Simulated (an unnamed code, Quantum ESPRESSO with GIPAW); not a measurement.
**Solid-state NMR of RbBr by GIPAW**

Wanted: NMR shieldings for each site of RbBr.

Main program and level: Quantum ESPRESSO with GIPAW 8.0dev (patched build); DFT, PBE, plane-wave PAW (pslibrary 1.0.0 recipes), scalar-relativistic, GIPAW; a patched development version of the program.

The database entry behind the starting cell differs from later determinations by our own check (about 0.5 % short), so it need not match the best structure at ambient conditions.

### 1. Set-up

It takes space group Fm-3m (No. 225, cubic). The conventional cell has a = 7.017 Å, b = 7.017 Å, c = 7.017 Å, α = 90.00°, β = 90.00°, γ = 90.00°. Nearest to Rb lie 6 Br at 3.51 Å. Nearest to Br lie 6 Rb at 3.51 Å. Farther neighbours and most contacts between anions are not listed.

The cell is an entry of the Crystallography Open Database; it need not be the form that is stable at ambient conditions.

This structure had its atoms and cell relaxed beforehand (DFT, PBE, plane-wave PAW, default files (PAW set soft_2), scalar-relativistic, the unnamed code), starting from the database entry, since shieldings follow bond lengths closely.

### 2. The SCF step

First the ground state. The response equations take the occupied wavefunctions as exact, so conv_thr is set much tighter than for an energy. No empty states are asked for: the response is solved without them. The mesh has a spacing of 0.32 Å⁻¹ at most. The PAW files were made with ld1.x from the pslibrary 1.0.0 recipes, with GIPAW reconstruction switched on.

The input, scf.in:

```
&control
  calculation = 'scf'
  prefix = 'x'
  outdir = './tmp/'
  pseudo_dir = './'
/
&system
  ibrav = 0
  nat = 2
  ntyp = 2
  ecutwfc = 55
  ecutrho = 330
  nbnd = 8
/
&electrons
  conv_thr = 1.0d-10
  mixing_beta = 0.7
  electron_maxstep = 100
/
ATOMIC_SPECIES
  Rb 85.468 Rb.pbe-spn-kjpaw_psl.1.0.0-gipaw.UPF
  Br 79.904 Br.pbe-n-kjpaw_psl.1.0.0-gipaw.UPF
CELL_PARAMETERS angstrom
  -0.00000000 3.50868818 3.50868818
  3.50868818 0.00000000 3.50868818
  3.50868818 3.50868818 -0.00000000
ATOMIC_POSITIONS crystal
  Rb -0.00000000 0.00000000 0.00000000
  Br 0.50000000 0.50000000 0.50000000
K_POINTS automatic
  5 5 5 0 0 0
```

Launch:

```sh
$ mpirun -np 2 pw.x -nk 2 -in scf.in > scf.out
```

What it wrote:

```text
using ibrav=0 with symmetry is DISCOURAGED, use correct ibrav instead

     bravais-lattice index     =            0
     lattice parameter (alat)  =       9.3769  a.u.
     unit-cell volume          =     582.9897 (a.u.)^3
     number of atoms/cell      =            2
     number of atomic types    =            2
     number of electrons       =        16.00
     number of Kohn-Sham states=            8
     kinetic-energy cutoff     =      55.0000  Ry
     charge density cutoff     =     330.0000  Ry
     scf convergence threshold =      1.0E-10
     mixing beta               =       0.7000
     number of iterations used =            8  plain     mixing
     Exchange-correlation= SLA-PW-PBX-PBC
                           (   1   4   3   4   0   0   0)
[...]
Rb                9.00    85.46800     Rb( 1.00)
     Br                7.00    79.90400     Br( 1.00)

     48 Sym. Ops., with inversion, found
[...]
number of k points=    10
[...]
Dense  grid:    58887 G-vectors     FFT dimensions: (  60,  60,  60)

     Smooth grid:    32143 G-vectors     FFT dimensions: (  45,  45,  45)

     Check: negative core charge=   -0.000001

     Initial potential from superposition of free atoms

     starting charge      15.9771, renormalised to      16.0000
     Starting wfcs are   12 randomized atomic wfcs

     Self-consistent Calculation

     iteration #  1     ecut=    55.00 Ry     beta= 0.70
     Davidson diagonalization with overlap
     ethr =  1.00E-02,  avg # of iterations =  1.0

     Threshold (ethr) on eigenvalues was too large:
     Diagonalizing with lowered threshold

     Davidson diagonalization with overlap
     ethr =  4.45E-04,  avg # of iterations =  1.8

     total energy              =    -444.52106418 Ry
     estimated scf accuracy    <       0.06259195 Ry

     iteration #  2     ecut=    55.00 Ry     beta= 0.70
     Davidson diagonalization with overlap
     ethr =  3.91E-04,  avg # of iterations =  2.3

     total energy              =    -444.54059634 Ry
     estimated scf accuracy    <       0.01545425 Ry

     iteration #  3     ecut=    55.00 Ry     beta= 0.70
[...]
total energy              =    -444.54352069 Ry
     estimated scf accuracy    <       0.00029357 Ry

[...]
total energy              =    -444.54362687 Ry
[...]
iteration # 10     ecut=    55.00 Ry     beta= 0.70
     Davidson diagonalization with overlap
     ethr =  3.13E-12,  avg # of iterations =  2.0

     total energy              =    -444.54362687 Ry
     estimated scf accuracy    <          1.0E-09 Ry

     iteration # 11     ecut=    55.00 Ry     beta= 0.70
     Davidson diagonalization with overlap
     ethr =  3.13E-12,  avg # of iterations =  2.1

     End of self-consistent calculation
     [one-electron energies left out]

!    total energy              =    -444.54362687 Ry
     total all-electron energy =    -11175.662992 Ry
     estimated scf accuracy    <          7.5E-12 Ry

     The total energy is the sum of the following terms:
     one-electron contribution =     -18.95686673 Ry
     hartree contribution      =      15.53107950 Ry
     xc contribution           =     -28.09745758 Ry
     ewald contribution        =     -55.30072155 Ry
     one-center paw contrib.   =    -357.71966051 Ry

     convergence has been achieved in  11 iterations
[...]
JOB DONE.
```

The job ended after 8.9 s (2 MPI ranks of AMD EPYC 9R45, shared host; peak memory 0.37 GiB; 17 s of CPU time).

It converged in 11 cycles to an estimated accuracy of 7e-12 Ry, on 10 irreducible k-points.

### 3. Magnetic response

A uniform field breaks periodicity, so gipaw.x applies it as a wave of small q and takes the limit. It solves for the first-order states, builds the induced current and gets the field at each nucleus by Biot–Savart; the PAW spheres add what the smooth waves miss near the nuclei. pawproj makes the reconstruction use the PAW data sets' own projectors.

The input, nmr.in:

```
&inputgipaw
  job = 'nmr'
  prefix = 'x'
  tmp_dir = './tmp/'
  restart_mode = 'from_scratch'
  verbosity = 'low'
  q_gipaw = 0.01
  spline_ps = .true.
  conv_threshold = 1.0d-14
  use_nmr_macroscopic_shape = .true.
  pawproj(1) = .true.
  pawproj(2) = .true.
/
```

Launch:

```sh
$ mpirun -np 2 gipaw.x -nk 2 -in nmr.in > nmr.out
```

What it wrote:

```text
[banner, memory and clock lines left out]
[a note of our patched build left out]

     Parallelizing q-star over 1 images

     IMPORTANT: XC functional enforced from input :
     Exchange-correlation= PBE
                           (   1   4   3   4   0   0   0)
     Any further DFT definition will be discarded
     Please, verify this is what you really want

     Check: negative core charge=   -0.000001
[...]
projs nearly linearly dependent: l=0  n1,n2= 1, 2  s=  0.99581283
[...]
alpha_pv=     49.1506 eV

     spline_ps is .false., expect some extrapolation errors

     q-space interpolation up to    66.00 Rydberg

     GIPAW job: nmr
     NMR macroscopic correction: yes
             0.6667          0.0000          0.0000
             0.0000          0.6667          0.0000
             0.0000          0.0000          0.6667
[...]
Computing the magnetic susceptibility     isolve=0    ethr=  0.1000E-13
     Starting from scratch
     k-point #    1 of     5      pool #  1    cpu time:       1.7
[...]
End of magnetic susceptibility calculation

     f-sum rule (1st term):
           -17.6905          0.0000          0.0000
             0.0000        -17.6905          0.0000
             0.0000          0.0000        -17.6905

     f-sum rule (2nd term):
            -0.0203         -0.0000         -0.0000
            -0.0000         -0.0203         -0.0000
            -0.0000         -0.0000         -0.0203

     f-sum rule (should be   -17.7098):
           -17.7108          0.0000          0.0000
             0.0000        -17.7108          0.0000
             0.0000          0.0000        -17.7108

[... susceptibilities left out ...]
     Contributions to the NMR chemical shifts: -------------------------------

     Macroscopic shape contribution in ppm:                    7.75
             7.7470         -0.0000          0.0000
             0.0000          7.7470         -0.0000
            -0.0000          0.0000          7.7470

     Core contribution in ppm:

     Atom  1  Rb  pos: (  0.000000  0.000000  0.000000)  core sigma:        3328.08
     Atom  2  Br  pos: (  0.707107  0.707107  0.707107)  core sigma:        3103.41

     Bare contribution in ppm:

     Atom  1  Rb  pos: (  0.000000  0.000000  0.000000)  bare sigma:         106.66
[...]
Atom  2  Br  pos: (  0.707107  0.707107  0.707107)  bare sigma:          66.91
[...]
Diamagnetic contribution in ppm:

     Atom  1  Rb  pos: (  0.000000  0.000000  0.000000)  dia sigma:         -15.96
[...]
Atom  2  Br  pos: (  0.707107  0.707107  0.707107)  dia sigma:          -1.70
[...]
Paramagnetic contribution in ppm:

     Atom  1  Rb  pos: (  0.000000  0.000000  0.000000)  para sigma:       -1088.20
[...]
Atom  2  Br  pos: (  0.707107  0.707107  0.707107)  para sigma:       -1027.76
[...]
Paramagnetic US occ-occ contribution in ppm:

     Atom  1  Rb  pos: (  0.000000  0.000000  0.000000)  para_oo sigma:           0.31
[...]
Atom  2  Br  pos: (  0.707107  0.707107  0.707107)  para_oo sigma:           0.11
[...]
Paramagnetic US L_R Q_R contribution in ppm:

     Atom  1  Rb  pos: (  0.000000  0.000000  0.000000)  para_lq sigma:         730.41
[...]
Atom  2  Br  pos: (  0.707107  0.707107  0.707107)  para_lq sigma:         499.73
[...]
Total NMR chemical shifts in ppm: ---------------------------------------
     (adopting the Simpson convention for anisotropy and asymmetry)-----------

     Atom  1  Rb  pos: (  0.000000  0.000000  0.000000)  Total sigma:        3069.04
          3069.0418         -0.0000         -0.0000
            -0.0000       3069.0418         -0.0000
            -0.0000         -0.0000       3069.0418

     Rb      1    anisotropy:      0.00    eta:    0.0000
[...]
Atom  2  Br  pos: (  0.707107  0.707107  0.707107)  Total sigma:        2648.44
          2648.4446         -0.0000          0.0000
             0.0000       2648.4446          0.0000
             0.0000         -0.0000       2648.4446

     Br      2    anisotropy:     -0.00    eta:    0.0000
[...]
```

It took 34 s on 2 MPI ranks; peak memory 0.3 GiB.

The f-sum rule is met to 1.0e-3 of 17.7 (0.006 %). Converged shieldings require that this miss be small, but a small miss does not prove them.

From the symmetric part of each tensor, with principal values σ11 ≤ σ22 ≤ σ33: σ_iso is their mean, the span is σ33 − σ11 and the skew 3(σ_iso − σ22)/span. (gipaw.x prints an anisotropy in another convention.)

```tsv
site	atom no.	atoms in cell	σ_iso (ppm)	span (ppm)	skew
Rb	1	1	3061	0	-
Br	2	1	2641	0	-
```

The printed totals hold a macroscopic shape term of 7.7 ppm, which is taken off the shieldings here and below (some reference lines add a sphere's term back, as they say). It is the term of a spherical sample, from the valence susceptibility, a rough estimate, since the susceptibility converges slowly and lacks part of the PAW terms. Differences within the crystal don't depend on it, but shieldings of different compounds can't be compared to better than a few ppm without it.

Rb and Br sit on cubic site symmetry, where the tensor must be isotropic.

How the isotropic values are made up (ppm). The core part is that of the free atom's core; bare is the current of the smooth valence states; the last two are what the PAW spheres add to the diamagnetic and the paramagnetic current:

```tsv
site	core	bare	reconstruction, dia	reconstruction, para
Rb	3328.1	106.7	-16.0	-357.5
Br	3103.4	66.9	-1.7	-527.9
```

The quadrupolar nuclei (87Rb and 81Br) sit on sites where the field gradient vanishes by symmetry, so they have no quadrupolar coupling.

### 4. Sites, surroundings and shifts

Covalently bonded atoms count as neighbours within 1.18 times the sum of their radii. Otherwise a cation's neighbours lie within 1.2 times its shortest bond (1.3 for large cations, each anion's radius taken off where they differ), and an anion's are the cations that count it.

```tsv
site	atom no.	atoms in cell	surroundings	bonds (Å)	σ_iso (ppm)
Rb	1	1	RbBr6	3.509	3061
Br	2	1	bound to Rb6	3.509	2641
```

### 5. Cost against result

Each row names what was changed: the structure as given shows what the relaxation did; another file of one element tests how much hangs on the way the file is built; another functional shows how far the paramagnetic term hangs on the exchange-correlation form; another cell volume at fixed fractional coordinates shows the pull of bond length; the other centring of the mesh tests the sampling.

Changes of σ_iso (ppm) against the run above (PBE, cutoffs 55 and 330 Ry, mesh 5×5×5, 84 s). Times are CPU times of pw.x and gipaw.x together, on 2 MPI ranks of AMD EPYC 9R45, shared host; on a shared host they are rough.

```tsv
run	CPU time	f-sum miss	Rb	Br
structure as given	77 s	0.0012	-56.0	-74.1
file Br.pbe-dn-kjpaw, cutoffs 65 and 390 Ry	2.9 min	5.0e-4	-0.3	-3.2
Wu-Cohen	82 s	0.0010	-6.9	-8.8
volume × 1.040	85 s	0.0010	+28.3	+37.7
mesh shifted	2.8 min	5.0e-4	+0.7	+2.8
```

The largest move is -74.1 ppm, on Br, from structure as given.

### 6. What came out

| Quantity | Value |
| --- | --- |
| 87Rb shielding without shape term | 3061 ppm |
| 81Br shielding without shape term | 2641 ppm |

87Rb has one site (RbBr6), with isotropic shielding 3061 ppm (shape term left out). A shift needs a reference, δ = σ_ref − σ, fixed on measured compounds; for 87Rb of this kind at this level too few were at hand, or they scattered too widely about a line, so none is given. A finer mesh and a higher cutoff were not carried through on these files; the other centring of the mesh moves shieldings by 2.8 ppm at most, a guide to the sampling error. The largest change with the functional is 8.8 ppm in absolute shielding; part of that drops out once each functional has its own reference line. The scalar-relativistic files are used with non-relativistic response operators, which weighs most on the heavy atoms' own shieldings. This build of gipaw.x prints that it is not audited and that its numbers are no references by themselves. It also reports spline_ps as false although the input sets it; why was not traced.

[Banner, clock, file and message-heading lines were taken out of the pw.x and gipaw.x logs.]

[Logs are printed without paths, hosts, clocks, repeated set-up lines and the standing remarks that a program may print on its own settings, such as how far it seeks lower states.]

[Hosts, paths, dates, database ids (printed as entryN), source tags and the programs' standing remarks are cut or masked in the printed files.]

[Where no reference line passes its bar on scatter, no shift is given, so a measured shift of this compound may stand uncompared.]
